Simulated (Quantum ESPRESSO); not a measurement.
# LiH (Fm-3m): potentials for phonons, part 3 of 3

Wanted: the same phonon run on LiH (Fm-3m) at several levels.

Quantum ESPRESSO 7.5; DFT LDA, scalar-relativistic, plane waves, PseudoDojo norm-conserving pseudopotentials.

So far, mean static dielectric tensor (ions relaxed, fixed cell): step 6 (modes with the sum rule) 14.9.

The database entry behind the starting cell differs from later determinations by our own check (the deuteride, about 0.2 % short), so it need not match the best structure at ambient conditions.

## Step 10: Linear response at Γ, LDA, GBRV ultrasoft

Level of this step: DFT LDA, scalar-relativistic, plane waves, GBRV ultrasoft pseudopotentials (Quantum ESPRESSO).

It starts from a fresh copy of the ground state of step 9.

Contents of ph.in:

```
phonons
&inputph
   prefix = 'x'
   outdir = './tmp'
   fildyn = 'g.dyn'
   tr2_ph = 1.0d-18
   epsil = .true.
/
0.000000000000 0.000000000000 0.000000000000
```

The run is started by

```console
OMP_NUM_THREADS=1 mpirun -n 4 ph.x -nk 4 -in ph.in > ph.out
```

The log of the run:

```text
[banners, grids, parts of the stress and lines that vanish by symmetry left out]
[banner, memory and clock lines left out]
Program PHONON v.7.5

[...]
Exchange-correlation= PZ
                           (   1   1   0   0   0   0   0)
[...]
kinetic-energy cut-off    =      45.0000  Ry
     charge density cut-off    =     270.0000  Ry
     convergence threshold     =      1.0E-18
[...]
Exchange-correlation= PZ
                           (   1   1   0   0   0   0   0)
[...]
q = (   0.0000000   0.0000000   0.0000000 )
     49 Sym.Ops. (with q -> -q+G )
     G cutoff =  186.6957  (   7631 G-vectors)     FFT grid: ( 27, 27, 27)
     G cutoff =  124.4638  (   4111 G-vectors)  smooth grid: ( 24, 24, 24)
     number of k points=    29
[...]
Mode symmetry, O_h (m-3m)  point group:
[...]
Dielectric constant
[...]
End of electric fields calculation
          Dielectric constant in cartesian axis
[...]
Ey  (       -0.00000        1.03006        0.00000 )
      Ez  (        0.00000        0.00000        1.03006 )
           atom    2  H     Mean Z*:       -1.04511
      Ex  (       -1.04511        0.00000        0.00000 )
      Ey  (        0.00000       -1.04511        0.00000 )
      Ez  (        0.00000        0.00000       -1.04511 )
          Effective charges Sum: Mean:       -0.01505
[...]
Effective charges (d Force / dE) in cartesian axis with asr applied:
           atom    1  Li    Mean Z*:        1.03759
[...]
atom    2  H     Mean Z*:       -1.03759
[...]
q = (    0.000000000   0.000000000   0.000000000 )
[...]
freq (    1) =      -0.430840 [THz] =     -14.371282 [cm-1]
     freq (    2) =      -0.430840 [THz] =     -14.371282 [cm-1]
     freq (    3) =      -0.430840 [THz] =     -14.371282 [cm-1]
     freq (    4) =      19.400510 [THz] =     647.131346 [cm-1]
     freq (    5) =      19.400510 [THz] =     647.131346 [cm-1]
     freq (    6) =      19.400510 [THz] =     647.131346 [cm-1]
[...]
Mode symmetry, O_h (m-3m)  point group:
     freq (   1-   3) =        -14.4  [cm-1]   --> T_1u G_15  G_4- I
     freq (   4-   6) =        647.1  [cm-1]   --> T_1u G_15  G_4- I
```

Run time: 5 s. Hardware: 4 MPI ranks of Arm Neoverse V1, shared host.

Numbers from this step:

| Property | Result |
| --- | --- |
| miss of the charge sum rule | 0.01505 e |
| largest acoustic frequency at the zone centre before the sum rule | -14.37 cm⁻¹ |
| highest optical zone-centre mode (no LO-TO term) | 647.1 cm⁻¹ |
| lowest optical zone-centre mode | 647.1 cm⁻¹ |
| mean high-frequency dielectric constant | 5.205 |

Born charge (rows field, columns displacement), before the sum rule (e), principal values of the symmetric part by kind of site:

| atom | atoms with these values | low | middle | high | mean |
| --- | --- | --- | --- | --- | --- |
| Li1 | 1 | 1.03 | 1.03 | 1.03 | 1.03 |
| H2 | 1 | -1.05 | -1.05 | -1.05 | -1.05 |

In full for Li1:

```
1.03 0.00 0.00
0.00 1.03 0.00
0.00 0.00 1.03
```

The acoustic modes at Γ come out as far as 14.4 cm⁻¹ from zero, where they should vanish, a sizeable error of basis and grid; the Born charges miss their sum rule by 0.015 e, which is good.

## Step 11: Zone-centre analysis, LDA, GBRV ultrasoft

Contents of dynmat.in:

```
&input
   fildyn = 'g.dyn'
   asr = 'simple'
   fileig = 'dynmat.eig'
   lperm = .true.
/
```

The run is started by

```console
dynmat.x -in dynmat.in > dynmat.out
```

The log of the run:

```text
[banners, grids, parts of the stress and lines that vanish by symmetry left out]
[banner, memory and clock lines left out]
Program DYNMAT v.7.5

     Reading Dynamical Matrix from file g.dyn
     ...Force constants read
     ...epsilon and Z* read
     A direction for q was not specified:TO-LO splitting will be absent

     Polarizability (A^3 units)
     multiply by 0.416372 for Clausius-Mossotti correction
         5.000918   -0.000000    0.000000
        -0.000000    5.000918    0.000000
[...]
IR activities are in (D/A)^2/amu units

# mode   [cm-1]    [THz]      IR
    1     -0.00   -0.0000    0.0000
    2      0.00    0.0000    0.0000
    3      0.00    0.0000    0.0000
    4    647.22   19.4031   28.2198
    5    647.22   19.4031   28.2198
    6    647.22   19.4031   28.2198

Electronic dielectric permittivity tensor (relative, adimensional)
[...]
... with zone-center polar mode contributions
[...]
-0.000000   14.819477   -0.000000
        -0.000000   -0.000000   14.819477
```

The job ended after 0.45 s (1 thread).

This step gave:

```
highest optical zone-centre mode (no LO-TO term) : 647.2 cm⁻¹
lowest optical zone-centre mode                  : 647.2 cm⁻¹
mean static dielectric constant                  : 14.82
```

Unit eigenvectors of the mass-weighted matrix after the sum rule; no LO-TO term. The modes at Γ (shares of kinetic energy by element, %):

```csv
mode,frequency (cm⁻¹),symmetry,Li %,H %
1,0.0,acoustic,87,13
2,0.0,acoustic,87,13
3,0.0,acoustic,87,13
4,647.2,T1u,13,87
5,647.2,T1u,13,87
6,647.2,T1u,13,87
```

With LDA and GBRV ultrasoft the highest optical mode lies at 647 cm⁻¹, +0.2 % from the first level, in a cell of the same volume.

## Step 12: Modes along a direction of q (0 0 1)

Contents of dynmat.in:

```
&input
   fildyn = 'g.dyn'
   asr = 'simple'
   fileig = 'dynmat.eig'
   q(1) = 0.0
   q(2) = 0.0
   q(3) = 1.0
/
```

The run is started by

```console
dynmat.x -in dynmat.in > dynmat.out
```

The log of the run:

```text
[banner, memory and clock lines left out]
Program DYNMAT v.7.5

     Reading Dynamical Matrix from file g.dyn
     ...Force constants read
     ...epsilon and Z* read

     Polarizability (A^3 units)
     multiply by 0.416372 for Clausius-Mossotti correction
         5.000918   -0.000000    0.000000
        -0.000000    5.000918    0.000000
         0.000000    0.000000    5.000918

     IR activities are in (D/A)^2/amu units

# mode   [cm-1]    [THz]      IR
    1     -0.00   -0.0000    0.0000
    2     -0.00   -0.0000    0.0000
    3      0.00    0.0000    0.0000
    4    647.22   19.4031   28.2198
    5    647.22   19.4031   28.2198
    6   1092.08   32.7396   28.2198
```

The job ended after 0.45 s (1 thread).

This step gave:

* highest mode moved by the LO-TO term: 1092 cm⁻¹

Zone-centre frequencies as printed; negative means imaginary. Modes:

```csv
mode,frequency (cm⁻¹)
1,0
2,0
3,0
4,647.2
5,647.2
6,1092
```

The field moves one mode, from 647 to 1092 cm⁻¹; the others stay.

## Step 13: All levels side by side

Simple sum rule. Levels:

```
functional                  potentials  ecutwfc (Ry)  k mesh  volume (Å³/atom)  pressure (GPa)  gap (eV)  optical mode 1 (cm⁻¹)  optical mode 2 (cm⁻¹)  optical mode 3 (cm⁻¹)  mean ε∞  CPU time (s)
       LDA  PseudoDojo norm-conserving            74   8x8x8              7.47           -0.04     2.544                    646                    646                    646    5.196          30.6
       LDA              GBRV ultrasoft            45   8x8x8             7.472            0.01     2.538                  647.2                  647.2                  647.2    5.205          24.1
```

## Step 14: What came out

```
space group after relaxation                                                        : Fm-3m
volume per atom                                                                     : 7.47 Å³
gap on the k-mesh                                                                   : 2.54 eV
highest optical zone-centre mode (no LO-TO term)                                    : 646.0 cm⁻¹
highest mode moved by the LO-TO term                                                : 1094 cm⁻¹
mean high-frequency dielectric constant                                             : 5.20
largest Born charge in size (third of the trace)                                    : 1.05 e
mean static dielectric constant                                                     : 14.9
imaginary optical modes at the zone centre, first level (no q mesh in this session) : none
highest listed optical mode, LDA with PseudoDojo NC                                 : 646.0 cm⁻¹
highest listed optical mode, LDA with GBRV ultrasoft                                : 647.2 cm⁻¹
```

In words: Counted from their means, the levels span 0.0 % in volume and 0.2 % in the highest listed mode, with one functional throughout. Left out of this account: PBE with PseudoDojo NC, since it is gradient-corrected and no frozen-mode check or second program bears its response out. What is said of the levels holds for those shown. At the LDA level the optical modes of LiH (Fm-3m) at the zone centre (no LO-TO term) lie at 646 cm⁻¹. Along the directions run, the highest mode that the macroscopic field moves lies at 1094 cm⁻¹. Lattice motion raises the mean dielectric constant from 5.196 to 14.90. The Lyddane-Sachs-Teller relation holds: (ωLO/ωTO)² is 2.87 and ε₀/ε∞ is 2.87. These are harmonic frequencies at zero temperature: anharmonic shifts and linewidths and thermal expansion are left out. The LDA runs differ in the fit of the correlation energy, Perdew-Zunger in some and Perdew-Wang in others.

[Host names and launcher messages were left out of these logs when they were recorded.]

[Logs are printed without paths, hosts, clocks, repeated set-up lines and the standing remarks that a program may print on its own settings, such as how far it seeks lower states.]

[Hosts, paths, dates, database ids (printed as entryN), source tags and the programs' standing remarks are cut or masked in the printed files.]
